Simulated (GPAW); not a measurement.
## Optical spectrum of BaF2 (Frankdicksonite), level by level

Settings are changed, step by step, from a base run on BaF2 (Frankdicksonite).

Main program and level: GPAW 26.7.0; DFT, PBE, plane-wave PAW (GPAW data sets), scalar-relativistic, RPA, optical limit.

This is a report of a sequence of runs, with most program output left out.

**1. The structure**

The structure is cubic, space group Fm-3m (No. 225). The conventional cell has a = 6.200 Å, b = 6.200 Å, c = 6.200 Å, α = 90.00°, β = 90.00°, γ = 90.00°. Nearest to Ba lie 8 F at 2.68 Å. Nearest to F lie 4 Ba at 2.68 Å. Farther neighbours and most contacts between anions are not listed.

**2. Ground state**

First the ground state: is it a metal or has it a gap?

This step: DFT, PBE, plane-wave PAW (GPAW data sets), scalar-relativistic, ground state (GPAW 26.7.0).

gs.py reads:

```python
from ase import Atoms
from ase.dft.bandgap import bandgap
from gpaw import GPAW, PW, FermiDirac

atoms = Atoms(['Ba', 'F', 'F'],
              cell=[[0.000000000000, 3.100050000000, 3.100050000000],
                    [3.100050000000, 0.000000000000, 3.100050000000],
                    [3.100050000000, 3.100050000000, 0.000000000000]],
              scaled_positions=[[0.000000000000, 0.000000000000, 0.000000000000],
                                [0.750000000000, 0.750000000000, 0.750000000000],
                                [0.250000000000, 0.250000000000, 0.250000000000]],
              pbc=[True, True, True])
atoms.calc = GPAW(mode=PW(500), xc='PBE', kpts={'size': (6, 6, 6), 'gamma': True},
                  occupations=FermiDirac(0.05), maxiter=150, txt='gs.txt')
print('energy (eV)', atoms.get_potential_energy())
print('Fermi level (eV)', atoms.calc.get_fermi_level())
print('valence electrons', atoms.calc.get_number_of_electrons())
print('gap (eV)', bandgap(atoms.calc, output=None)[0])
print('direct gap (eV)', bandgap(atoms.calc, direct=True, output=None)[0])
atoms.calc.write('gs.gpw')
```

On the command line:

```bash
$ OMP_NUM_THREADS=1 python gs.py
```

Wall time 8 s (1 thread of Arm Neoverse V1, shared host); peak memory 0.14 GiB.

Numbers from this step:

* energy: -16.80 eV
* Fermi energy: 4.036 eV
* gap on the k-mesh: 6.796 eV
* direct gap on the mesh: 6.861 eV
* electrons: 24

There is a gap, 6.80 eV on this mesh (points off the mesh can give less), so no carriers' term is needed.

**3. Bands for the response**

At the fixed density, many empty bands are solved on the mesh of the response, since the spectrum sums over them.

This step: DFT, PBE, plane-wave PAW (GPAW data sets), scalar-relativistic, bands at fixed density (GPAW 26.7.0).

nscf.py reads:

```python
from ase.dft.bandgap import bandgap
from gpaw import GPAW, FermiDirac

calc = GPAW('gs.gpw').fixed_density(kpts={'size': (9, 9, 9), 'gamma': True}, nbands=48, convergence={'bands': 42},
                                    occupations=FermiDirac(0.001), txt='nscf.txt')
print('gap (eV)', bandgap(calc, output=None)[0])
print('direct gap (eV)', bandgap(calc, direct=True, output=None)[0])
print('top band over the Fermi level (eV)', min(calc.get_eigenvalues(kpt=k)[41] for k in range(len(calc.get_ibz_k_points()))) - calc.get_fermi_level())
calc.write('full.gpw', mode='all')
```

On the command line:

```bash
$ OMP_NUM_THREADS=1 python nscf.py
```

Run time: 67 s. Hardware: 1 thread; peak memory 0.2 GiB.

Numbers from this step:

```
gap on the k-mesh : 6.779 eV
```

**4. Dielectric function, RPA**

Transitions between filled and empty bands, summed over the zone, give the optical response, so mesh, band count and broadening shape it.

The induced potential is part of this response.

This step: DFT, PBE, plane-wave PAW (GPAW data sets), scalar-relativistic, RPA, optical limit (GPAW 26.7.0).

df.py reads:

```python
from gpaw.response.df import DielectricFunction

df = DielectricFunction('full.gpw', frequencies={'type': 'nonlinear', 'domega0': 0.03, 'omega2': 8},
                        ecut=60,
                        eta=0.1,
                        nbands=42,
                        txt='df.txt')
for direction in ['x']:
    df.get_dielectric_function(xc='RPA', direction=direction, filename=f'df_{direction}.csv')
```

On the command line:

```bash
$ OMP_NUM_THREADS=1 python df.py
```

Wall time 12 s (1 thread); peak memory 0.3 GiB.

Numbers from this step:

* electronic dielectric constant ε∞, mean over x, y and z (by symmetry where fewer were run): 2.244
* main peak of Im epsilon, first axis: 9.640 eV
* centre of weight of the strongest loss peak in the window: 12.86 eV

The Im ε, E ∥ x has structure finer than the step of the table below, so its rows give means over 0.5 eV, whole bins alone (the curve runs from 0 to 21.9 eV). Peaks (eV: height): 9.62: 3.97, 11.87: 2.64, 14.22: 1.01, 19.09: 1.93, 21.62: 2.06.

Values under the direct gap are tails of Lorentzian lines. The Im ε, E ∥ x by photon energy; means over each step:

```csv
photon energy (eV),"Im ε, E ∥ x"
0.5,8.4e-4
1.0,0.00170
1.5,0.00261
2.0,0.00361
2.5,0.00473
3.0,0.00603
3.5,0.00758
4.0,0.00951
4.5,0.0120
5.0,0.0154
5.5,0.0204
6.0,0.0289
6.5,0.0513
7.0,0.220
7.5,0.445
8.0,0.791
8.5,0.998
9.0,1.60
9.5,3.21
10.0,3.36
10.5,3.06
11.0,2.04
11.5,1.63
12.0,2.27
12.5,1.34
13.0,0.574
13.5,0.353
14.0,0.702
14.5,0.883
15.0,0.709
15.5,0.616
16.0,0.652
16.5,0.585
17.0,0.571
17.5,0.964
18.0,1.12
18.5,1.19
19.0,1.65
19.5,0.987
20.0,0.884
20.5,0.963
21.0,1.47
21.5,1.95
```

**5. ALDA kernel**

ALDA on top of RPA lets exchange and correlation respond too.

This step: DFT, PBE, plane-wave PAW (GPAW data sets), scalar-relativistic, linear-response TDDFT with the ALDA kernel, optical limit (GPAW 26.7.0).

df.py: that of step 4 with these lines changed.

```diff
@@ -8,2 +8,2 @@
 for direction in ['x']:
-    df.get_dielectric_function(xc='RPA', direction=direction, filename=f'df_{direction}.csv')
+    df.get_dielectric_function(xc='ALDA', direction=direction, filename=f'df_{direction}.csv')
```

On the command line:

```bash
$ OMP_NUM_THREADS=1 python df.py
```

Wall time 14 s (1 thread); peak memory 0.86 GiB.

Read-outs, printed or worked out from the files:

| Item | Value |
| --- | --- |
| electronic dielectric constant ε∞, mean over x, y and z (by symmetry where fewer were run) | 2.299 |
| main peak of Im epsilon, first axis | 9.633 eV |
| centre of weight of the strongest loss peak in the window | 12.78 eV |

The Im ε has structure finer than the step of the table below, so its rows give means over 1 eV, whole bins alone (the curve runs from 0 to 21.9 eV). Peaks (eV: height): base run 9.6: 3.97, 11.9: 2.64, 14.2: 1.01, 19.1: 1.93, 21.6: 2.06; ALDA kernel 9.6: 4.19, 11.9: 2.58, 18.7: 1.75, 21.1: 2.95.

The runs together. The Im ε by photon energy; means over each step:

```csv
photon energy (eV),base run,ALDA kernel
1,0.00171,0.00181
2,0.00363,0.00384
3,0.00606,0.00642
4,0.00958,0.0102
5,0.0156,0.0166
6,0.0302,0.0325
7,0.209,0.231
8,0.784,0.889
9,1.71,1.86
10,3.44,3.54
11,2.10,2.10
12,1.97,1.93
13,0.654,0.616
14,0.691,0.706
15,0.708,0.777
16,0.640,0.804
17,0.619,0.750
18,1.12,1.40
19,1.40,1.39
20,0.906,1.07
21,1.46,2.21
```

ε∞ goes from 2.24 to 2.30, the main peak hardly moves (9.640 to 9.633 eV) and the centre of weight of the strongest loss peak goes from 12.9 to 12.8 eV, at about the same cost with the bands' step included (this step alone took 14 s, against 12 s).

**6. What came out**

```
electronic dielectric constant ε∞, mean over x, y and z (by symmetry where fewer were run) (RPA) : 2.24
main peak of Im epsilon, first axis                                                              : 9.64 eV
centre of weight of the strongest loss peak in the window, first axis                            : 12.9 eV
```

ε∞ moves in “ALDA kernel” (+2 %). On the mesh the gap is 6.78 eV and the least direct gap 6.86 eV, so on this mesh the band edges lie at different points. In the base spectrum excitons and phonon-assisted transitions are missing; PBE gaps are as a rule too small, which pulls the onset down and ε∞ up. Spin-orbit coupling is left out although heavy atoms are present. The sum runs over mesh points, so small or evenly spaced maxima can still be ripples of the mesh. In this version of GPAW the matrix elements of the optical limit are incomplete, which can lower ε − 1 by up to a tenth where first-row anions or d states rule, and shift it by more in d metals.

[Machine, clock and banner lines and Python warnings are left out of the logs.]

[Logs are printed without paths, hosts, clocks, repeated set-up lines and the standing remarks that a program may print on its own settings, such as how far it seeks lower states.]

[Hosts, paths, dates, database ids (printed as entryN), source tags and the programs' standing remarks are cut or masked in the printed files.]
